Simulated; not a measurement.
# Mg_i (7-fold void) in Li6MgBr8 (Fm-3m), charge +1, part 2 of 2

One charge state (+1) of a self-interstitial in Li6MgBr8 (Fm-3m), run in a cell of 60 host atoms with 1 Mg put in.

Plane-wave PAW DFT, PBEsol; relaxation and single points of a defect supercell at fixed charge in a uniform background.

So far: Set-up; Relaxing the atoms, PBEsol.

## Step 3: Single point on the relaxed structure

Level of this step: plane-wave PAW DFT, PBEsol; single point of a charged defect supercell on the structure relaxed with PBEsol.

Defect states can disperse in a cell of this size, so the energy is taken again at a 2×2×2 shifted mesh, on the relaxed structure. This run also reports how far each state near the gap is spread, and the spin density at the nuclei.

The sampling is now a 2×2×2 shifted mesh.

File qp1_M1.point/input.yaml:

```yaml
crystal:
  checkpoint: "../qp1_M1.relax.run"
  host: checkpoint
total_charge: 1
basis:
  ecutwfc: 420
  xc_grid: 2
hamiltonian:
  xc: pbesol
kpoints:
  mp_grid: { grid: [2, 2, 2], shift: [0.5, 0.5, 0.5] }
magnetization:
  spin_polarized: true
  initial_magnetization: 1
  spin_locking: { lock_magnetization: hard }
scf:
  occupations: { method: fermi_dirac, width: 0.01 }
  max_iter: 100
output:
  forces: true
  eigenvalues: true
  charged_corrections:
    epsilon: 3.52
    static_epsilon: 11.03
    defect_position: [0.377889, 0.622111, 0.622111]
  eigenstates: { localisation: true }
  populations: true
  efg: {}
  band_densities: [{ bands: [v1, v1] }, { bands: [c1, c1] }]
  write_density: true
  write_potential: true
  volumetric_format: npy
checkpoint:
  read: "../qp1_M1.relax.run"
  write: "../qp1_M1.point.run"
  compress: false
  write_wavefunctions: false
  write_every: 100000
```

Command:

```
$ dft run input.yaml --threads 4 --pin off --max-ram 7536MiB --backend cpu --events-out ev --progress --plain --runs-dir out
```

Numbers of over 12 decimals in the logs are rounded to 6 here.

Output:

```text
[...]
crystal.checkpoint: the structure is that of <dir>, a `relax` run, at its step 32: its result, under pbesol at a charge of 1 e; 61 atoms read, 0 with a starting moment; crystal.structure_sha256 for this input is
[...]
Crystal: 61 atoms, lattice volume = 1276.281 Å³
Basis set: ecut = 420 eV, 24885 PW (Γ), exchange–correlation on 150×150×150 points (8 copies of the dense FFT grid, shifted against one another)
Bands: 234, of which v1, the nominal top of the filled ones, is band 173 counted from 1 (172 counted from 0)
Symmetry: 1 space group operations
[...]
k-points: 4 of 8 (time reversal used)
[...]
Stability of the state it starts from, as read at its close in the collinear treatment: not read negative (Ritz values of 1 − χ₀K, real part plus size of imaginary part, from 1.0 to 1.4, by its mixing steps under no symmetry); [...]
Starting moments: Σ|m| = 1 μB on 61 of 61 sites; this step starts from the density that it was given
[...]
iter 1 solved again at ethr=8.60e-7 eV; its pass at ethr=3.10e-3 eV (dr2=2.97e-3 eV) is discarded
[...]
SCF iter   7: F=-102095.866338 eV  HF=-102095.866338 eV  |F-HF|=7.28e-11  |Δ(HF+E_count)|=   3.64e-9  Δρ=4.03e-8 (↑4.03e-8 ↓3.70e-8)  dr2=1.00e-10  dr2_m=1.33e-12  M=1.000 μB ∫|m|=1.042 μB  ethr=1.00e-12  ⟨swp⟩=7.4  Hψ=8804  notcnv=0
SCF 1 converged in 7 iterations: F = -102095.866338 eV  dr2 = 1.00e-10
[...]
SCF converged after 7 iterations
[...]
Magnetization: 1.0000 μB (173.0000 up, 172.0000 down)
Absolute magnetization: 1.0431 μB (∫|ρ↑−ρ↓|, with the PAW one-centre terms)
[...]
Per-site moments (μB) at R_I (Å): [(3.2404414324500344e-5, 1.097152), (-6.258594551423812e-5, 1.094860), (-5.045688721407089e-5, 1.089553), [... 58 left out ...]
Free energy (F): -102095.866338 eV
[...]
Internal energy: -102095.866338 eV  (E = F + TS)
E sigma→0 (E₀):  -102095.866338 eV
Fermi energy:    7.168969 (↑ 7.285638, ↓ 4.968020) eV
[...]
--- Forces (eV/Å), atoms counted from 1 ---
  atom   1  Li     0.00111603     0.00055458     0.00077404
  atom   2  Li     0.00082876     0.00027476    -0.00047175
  [... 4 atoms left out ...]
  atom   7  Li    -0.00027104     0.00140066     0.00245237
  atom   8  Li    -0.00043969     0.00342443     0.00078583
  [... 9 atoms left out ...]
  atom  18  Li     0.00031644    -0.00033472     0.00016135
  [... 11 atoms left out ...]
  atom  30  Br     0.00165186    -0.00809786    -0.00614527
  [... 10 atoms left out ...]
  atom  41  Br     0.00203080     0.00418795    -0.00257661
  [... 4 atoms left out ...]
  atom  46  Br     0.00324591    -0.00197806    -0.00226240
  [... 5 atoms left out ...]
  atom  52  Br    -0.01027661    -0.00336213    -0.01298446
  [... 7 atoms left out ...]
  atom  60  Br    -0.01092154    -0.01436258    -0.00429087
  atom  61  Mg    -0.00130458    -0.00175609    -0.00042080
  max |Σ_I F_I| component: 9.77e-5 eV/Å
--- PAW observables at the nuclei: V_zz in 10²¹ V/m², potentials from the cell's mean, atoms counted from 1 ---
  [... 2 lines on atoms farther from the defect left out ...]
  atom   2  Li V_zz =    +0.007842   η = 0.1441   by run symmetry: allowed
            electrostatic potential = -166.113516 V   contact ρ = 92.805739 e/Å³   contact ρ_s (e/Å³): all electrons -0.000037, valence -0.000024
  [... 8 lines on atoms farther from the defect left out ...]
  atom   7  Li V_zz =    -0.051552   η = 0.4925   by run symmetry: allowed
[...]
atom   8  Li V_zz =    -0.051513   η = 0.4925   by run symmetry: allowed
[...]
atom  18  Li V_zz =    +0.007848   η = 0.1491   by run symmetry: allowed
[...]
atom  30  Br V_zz =    +2.337158   η = 0.2582   by run symmetry: allowed
[...]
atom  41  Br V_zz =    +2.465341   η = 0.7512   by run symmetry: allowed
[...]
atom  46  Br V_zz =    +0.994743   η = 0.2003   by run symmetry: allowed
[...]
atom  52  Br V_zz =    -3.568446   η = 0.4963   by run symmetry: allowed
[...]
atom  60  Br V_zz =    -3.568281   η = 0.5025   by run symmetry: allowed
[...]
atom  61  Mg V_zz =    +0.097300   η = 0.9586   by run symmetry: allowed
[...]
--- Charged-cell corrections in eV (Makov–Payne, q = +1.000 e, ε = 3.520 of the electrons, 11.030 with the ions) ---
[...]
E_corr1          = +0.535018  (monopole, q²α_M/2εL)
  F Makov-Payne    = n/a  (the rows are of the electrons' constant alone; dft place-levels tells what screens the charge)
[...]
--- Band table (eV; the first three rows and the last of 8) ---
[...]
[... further k-points left out ...]
--- Löwdin populations: 61 sites ---
  site symbol       q [e]    m [muB]
     0     Li      2.3933     0.0003
     1     Li      2.3966     0.0013
  [... 4 atoms left out ...]
     6     Li      2.4113     0.0192
     7     Li      2.4113     0.0192
  [... 9 atoms left out ...]
    17     Li      2.3966     0.0013
  [... 11 atoms left out ...]
    29     Br      7.5556     0.0313
  [... 10 atoms left out ...]
    40     Br      7.5461     0.0009
  [... 4 atoms left out ...]
    45     Br      7.5528     0.0008
  [... 5 atoms left out ...]
    51     Br      7.5652     0.0328
  [... 7 atoms left out ...]
    59     Br      7.5653     0.0328
    60     Mg      9.0565     0.5961
  spilling = 0.007354 (of n_electrons = 345.000000)
--- Band densities, each state counted as filled ---
  window                                       electrons  max residual (eV)  cut levels
  bands: [v1, v1]                    1.000000 + 1.000000             3.4e-4           0
  bands: [c1, c1]                    1.000000 + 1.000000             3.4e-4           0
```

Run time: 4.1 min. Hardware: 4 threads of Arm Neoverse V1, shared host; peak memory 5.5 GiB.

In the SCF lines HF is the Harris–Foulkes energy and dr2 the Hartree energy of the density residual, in eV; the loop may stop once dr2 is under the threshold and the program's other checks hold. Hψ counts applications of the Hamiltonian.

Under PBEsol at a 2×2×2 shifted mesh the largest force component on this structure is 0.02 eV/Å.

From eigenstates.tsv, first k-point; energies on the run's zero. The participation number counts the atoms that a state is spread over, of 61; bands count from 0.

```csv
spin,band,energy (eV),occupation,participation,largest share on,share
down,166,2.279,1.00,31.2,Br30,0.06
down,167,2.423,1.00,27.3,Br35,0.09
down,168,2.431,1.00,30.1,Br29,0.05
down,169,2.434,1.00,30.7,Br34,0.06
down,170,2.505,1.00,32.1,Br29,0.06
down,171,2.509,1.00,30.5,Br50,0.05
down,172,7.418,0.00,9.4,Mg61,0.30
down,173,7.741,0.00,20.2,Mg61,0.12
down,174,8.241,0.00,54.7,Li12,0.04
down,175,8.369,0.00,11.1,Mg28,0.19
down,176,8.435,0.00,19.3,Mg25,0.15
up,167,2.419,1.00,26.7,Br35,0.09
up,168,2.427,1.00,29.6,Br29,0.06
up,169,2.430,1.00,30.8,Br34,0.05
up,170,2.501,1.00,31.9,Br29,0.06
up,171,2.506,1.00,29.9,Br50,0.06
up,172,6.910,1.00,4.7,Mg61,0.44
up,173,7.669,0.00,21.4,Mg25,0.10
up,174,8.175,0.00,48.0,Mg61,0.07
up,175,8.358,0.00,11.8,Mg28,0.18
up,176,8.425,0.00,21.8,Mg25,0.14
up,177,8.500,0.00,31.5,Mg25,0.13
```

Under PBEsol at the first k-point of a 2×2×2 shifted mesh, the highest filled state is spin up, spread over 5 of 61 atoms, and the lowest empty one, 0.51 eV above it, is spin down, spread over 9 of 61 atoms.

Valence electrons by atom (Löwdin), nearest atoms first, with the excess over far atoms of the same element, which can also hold differences between inequivalent host sites (the log counts sites from 0):

```csv
atom,distance from the centre (Å),electrons,excess
Mg61,2.19,9.056,0.490
Br30,2.43,7.556,0.008
Li2,2.43,2.397,0.002
Li18,2.43,2.397,0.002
Br46,2.43,7.553,0.005
Br52,2.47,7.565,0.018
Br60,2.47,7.565,0.018
Li7,4.47,2.411,0.017
```

The largest moments in the atoms' spheres: Mg61 0.29, Br36 0.03, Br30 0.03, Br52 0.03, Br60 0.03, Br40 0.02 μB.

Contact couplings A = (2/3) μ0 ge μB gN μN ρs / (2S h), for each element's most abundant magnetic isotope:

```csv
atom,isotope,distance from the centre (Å),contact spin density (e/Å³),A (MHz)
Br55,79Br,4.56,2.99,498.4
Br40,79Br,4.56,2.99,498.4
Br52,79Br,2.47,2.94,489.5
Br60,79Br,2.47,2.94,489.3
Br36,79Br,4.54,2.85,475.1
Br30,79Br,2.43,2.85,474.9
Mg61,25Mg,2.19,10.7,-435.2
Br59,79Br,5.94,0.326,54.3
Br51,79Br,5.94,0.326,54.3
Br49,79Br,5.95,0.247,41.1
```

Spin density in the ac plane at fractional y = 0.622, through the centre.

Ten even steps from '0' (-0.03 × 1e-2 e/Å³) to '9' (1.96 × 1e-2 e/Å³), each cell a mean:
```
000000000000000000000000000000
000000000000000000000000000000
000000000000111111000000000000
000000000001234443100000000000
000000000002467875310000000000
000000000002589986310000000000
000000000002589996310000000000
000000000002468875310000000000
000000000001244443200000000000
000000000000111111000000000000
000000000000000000000000000000
000000000000000000000000000000
000000000000000000000000000000
000000000000000000000000000000
000000000000000000000000000000
000000000000000000000000000000
000000000000000000000000000000
000000000000000000000000000000
000000000000000000000000000000
000000000000000000000000000000
000000000000001100000000000000
000000000000000000000000000000
000000000000000000000000000000
000000000000000000000000000000
```
Columns run along a (10.8 Å), rows up along c (10.8 Å).

Electrostatic potential energy in the ac plane at fractional y = 0.622, through the centre. With pseudopotentials it is smooth inside the atoms' cores, unlike the true potential.

Ten even steps from '_' (5.0 eV) to '@' (8.9 eV), each cell a mean:
```
**%%@@@@%%++::....==****==..______--****++::__..==##@@@@%%##
%%@@@@@@@@##++====**####**==::::--++####**++====**%%@@@@@@@@
@@@@@@@@@@%%######%%%%%%##**++++**##%%%%%%######%%@@@@@@@@@@
%%%%@@@@@@%%######%%%%%%##**++++++##%%%%%%######%%@@@@@@@@%%
++**##%%%%##++==++**####**--....::++######++====**##%%%%##++
::--**####++::__::++****==..______--**##**--..__--**####==::
..--**####++::..::++##**==..______--**##**--....--**####==::
==++##%%%%##++++++##%%##**--....::++##%%##**++==**%%%%%%**++
**##%%@@@@%%####%%%%@@%%%%##**++**##%%@@%%%%####%%%%@@%%####
++**##%%%%%%######%%@@@@@@@@%%%%%%@@@@@@%%%%####%%%%%%%%##**
..--++####**++==++**%%@@@@@@%%%%@@@@@@@@##++====**####**==..
____--****++::..::++##@@@@%%####%%@@@@%%**--....==****++..__
____--****++::..::++##@@@@%%##**##@@@@%%**--....==****++..__
..--++######++==++##%%@@@@@@%%%%%%@@@@@@##**====**####**==::
****##%%%%%%######%%@@@@@@@@@@@@@@@@@@@@@@%%####%%%%%%%%##**
**##%%@@@@%%######%%@@@@@@%%%%##%%@@@@@@%%%%####%%%%@@%%##**
==++##%%%%##++==++**%%%%%%**====++##%%%%##++====**%%%%##**==
..--**####++::__..==##%%**==....::++####**--....==##%%##==..
::--**%%##**--..::==##%%**==....--++####**--....==##%%##++::
++**%%%%%%##++==++**%%%%##**====++##%%%%##**==++**%%@@%%##++
%%@@@@@@@@%%%%####%%%%%%%%##******##%%@@%%%%####%%@@@@@@@@%%
@@@@@@@@@@%%########%%%%##**====++**%%%%%%######%%@@@@@@@@@@
%%@@@@@@%%##==--==++####++::____..==**##**==--==**%%@@@@@@%%
**##@@@@%%++::__..--****==________::****==::__..==##@@@@%%**
```
Columns run along a (10.8 Å; values clipped at the 3rd and 97th percentile), rows up along c (10.8 Å).

Valence density in the ac plane at fractional y = 0.622, through the centre. It is the smooth field of the valence electrons, not physical close to the nuclei.

Ten even steps from '_' (0.02 e/Å³) to '@' (0.30 e/Å³), each cell a mean:
```
--::..____..--++==--::..::==**##++--....::==++==::..__..::--
....______..::::::....__..::----::..____..::--::..______....
____________......________........________......____________
____________......________........________........__________
::::..__..::--==--..____..::----::..____..::====::..____..::
==--::....--++**++--......--==++--::....::==****==::....::==
==--::....--++**++::......::====--::....::==****==::....--==
--::..__....----::..______..::::....____..::----::..__....::
....________......____________..__________........______....
::....______......________________________........______..::
++==::......::----..________......______..::----::......--++
@@##==::..::==++==::..____..::--::..____::==++++--::..--++@@
@@##==::..::==++==::..____::----::..____::--++++--::..--++@@
++==::......::--::..______..::::..______..::--::........--++
::....______......____________..__________......________..::
::..________......__________....__________........______....
--::..____..------::..____..::::::..____..::----::..__..::--
++==::....::++**++--......::====--::....::++****--::....--==
==--::....::++**++--......--====--::....::==**++--......::==
::....____..::----::..__....::--::..____..::----::..____..::
____________......________....::..________......____________
____________........______..::::::..______......____________
::..______..::----::......--++**==::......::--::..______..::
--::..____..--++++--::..::++%%%%**--....::==++==::..__..::--
```
Columns run along a (10.8 Å), rows up along c (10.8 Å).

From the caveats of place-levels on the PBEsol run of this state at a 2×2×2 shifted mesh, each cut to its opening words:

- charge +1 (1 μB): its alignment with the host at atomic sites is doubtful: a part of the defect, Li at [0.4976, 0.9945, 0.9944], stands 5.86 Å off the defect's place or the [...]
- charge +1 (1 μB): its alignment with the host at atomic sites is doubtful: the mean over the far sites moves by +0.0608 eV from their farther parts to their nearer, more than [...]
- charge +1 (1 μB): the far atoms show a dipole or second moment of the defect's charge, for which the correction takes or leaves out 0.118 eV: further moments aren't read, and [...]

## Step 4: What came out

- charge: +1
- total moment: 1.00 μB, locked in the input
- energy gained in the first finished relaxation of this state as set up: 3.68 eV, from the start as set up
- largest displacement from the places given at the start: 3.75 Å
- neighbours of Mg61: Br 2.78, Br 2.78, Br 2.84, Br 2.84, Br 2.93, Br 2.93 Å
- correction by place-levels, image charge and alignment (PBEsol): 0.29 eV
- highest filled state at the first k-point: spin up, spread over 5 of 61 atoms
- lowest empty state at the first k-point: 0.51 eV above it, spin down, spread over 9 of 61 atoms
- largest contact hyperfine coupling: 498 MHz (79Br, Br55)

In words: At charge +1 the cell relaxes by 3.68 eV from its start (a figure that depends in part on that start) in its first finished relaxation; after the last one (PBEsol) atoms stand up to 3.75 Å from the places given at the start; at the first k-point the highest filled state is spread over 5 of 61 atoms and the lowest empty one lies 0.51 eV above it. place-levels (PBEsol) holds charge +1 at 1 μB, and puts (+2/+1) at 3.81 eV and (+1/0) at 4.00 eV above the valence top, with a gap of 4.68 eV. The energy fell by 3.679 eV from the randomly displaced start; against the sites as typed, Li12 ends farthest off, by 3.75 Å, once the mean shift is taken out. Mg61 ends 2.19 Å from where it was put, so the defect's name tells the start alone. Against a neutral run at the same places, place-levels reads the difference in charge as narrow (1.57 Å where it is widest against the cell, wide from 1.88 Å); the carrier so read can be that of either run. Limits: PBEsol makes the gap too small and tends to spread out bound carriers.

[Logs are printed without paths, hosts, clocks, repeated set-up lines and the standing remarks that a program may print on its own settings, such as how far it seeks lower states.]

[Hosts, paths, dates, database ids (printed as entryN), source tags and the programs' standing remarks are cut or masked in the printed files.]

[A defect's name tells the site on which it was built; relaxed atoms can leave that site.]

[For some hosts the program warned that the k-mesh of the response run may be too coarse for force constants and the static dielectric constant; such warnings are not shown here.]
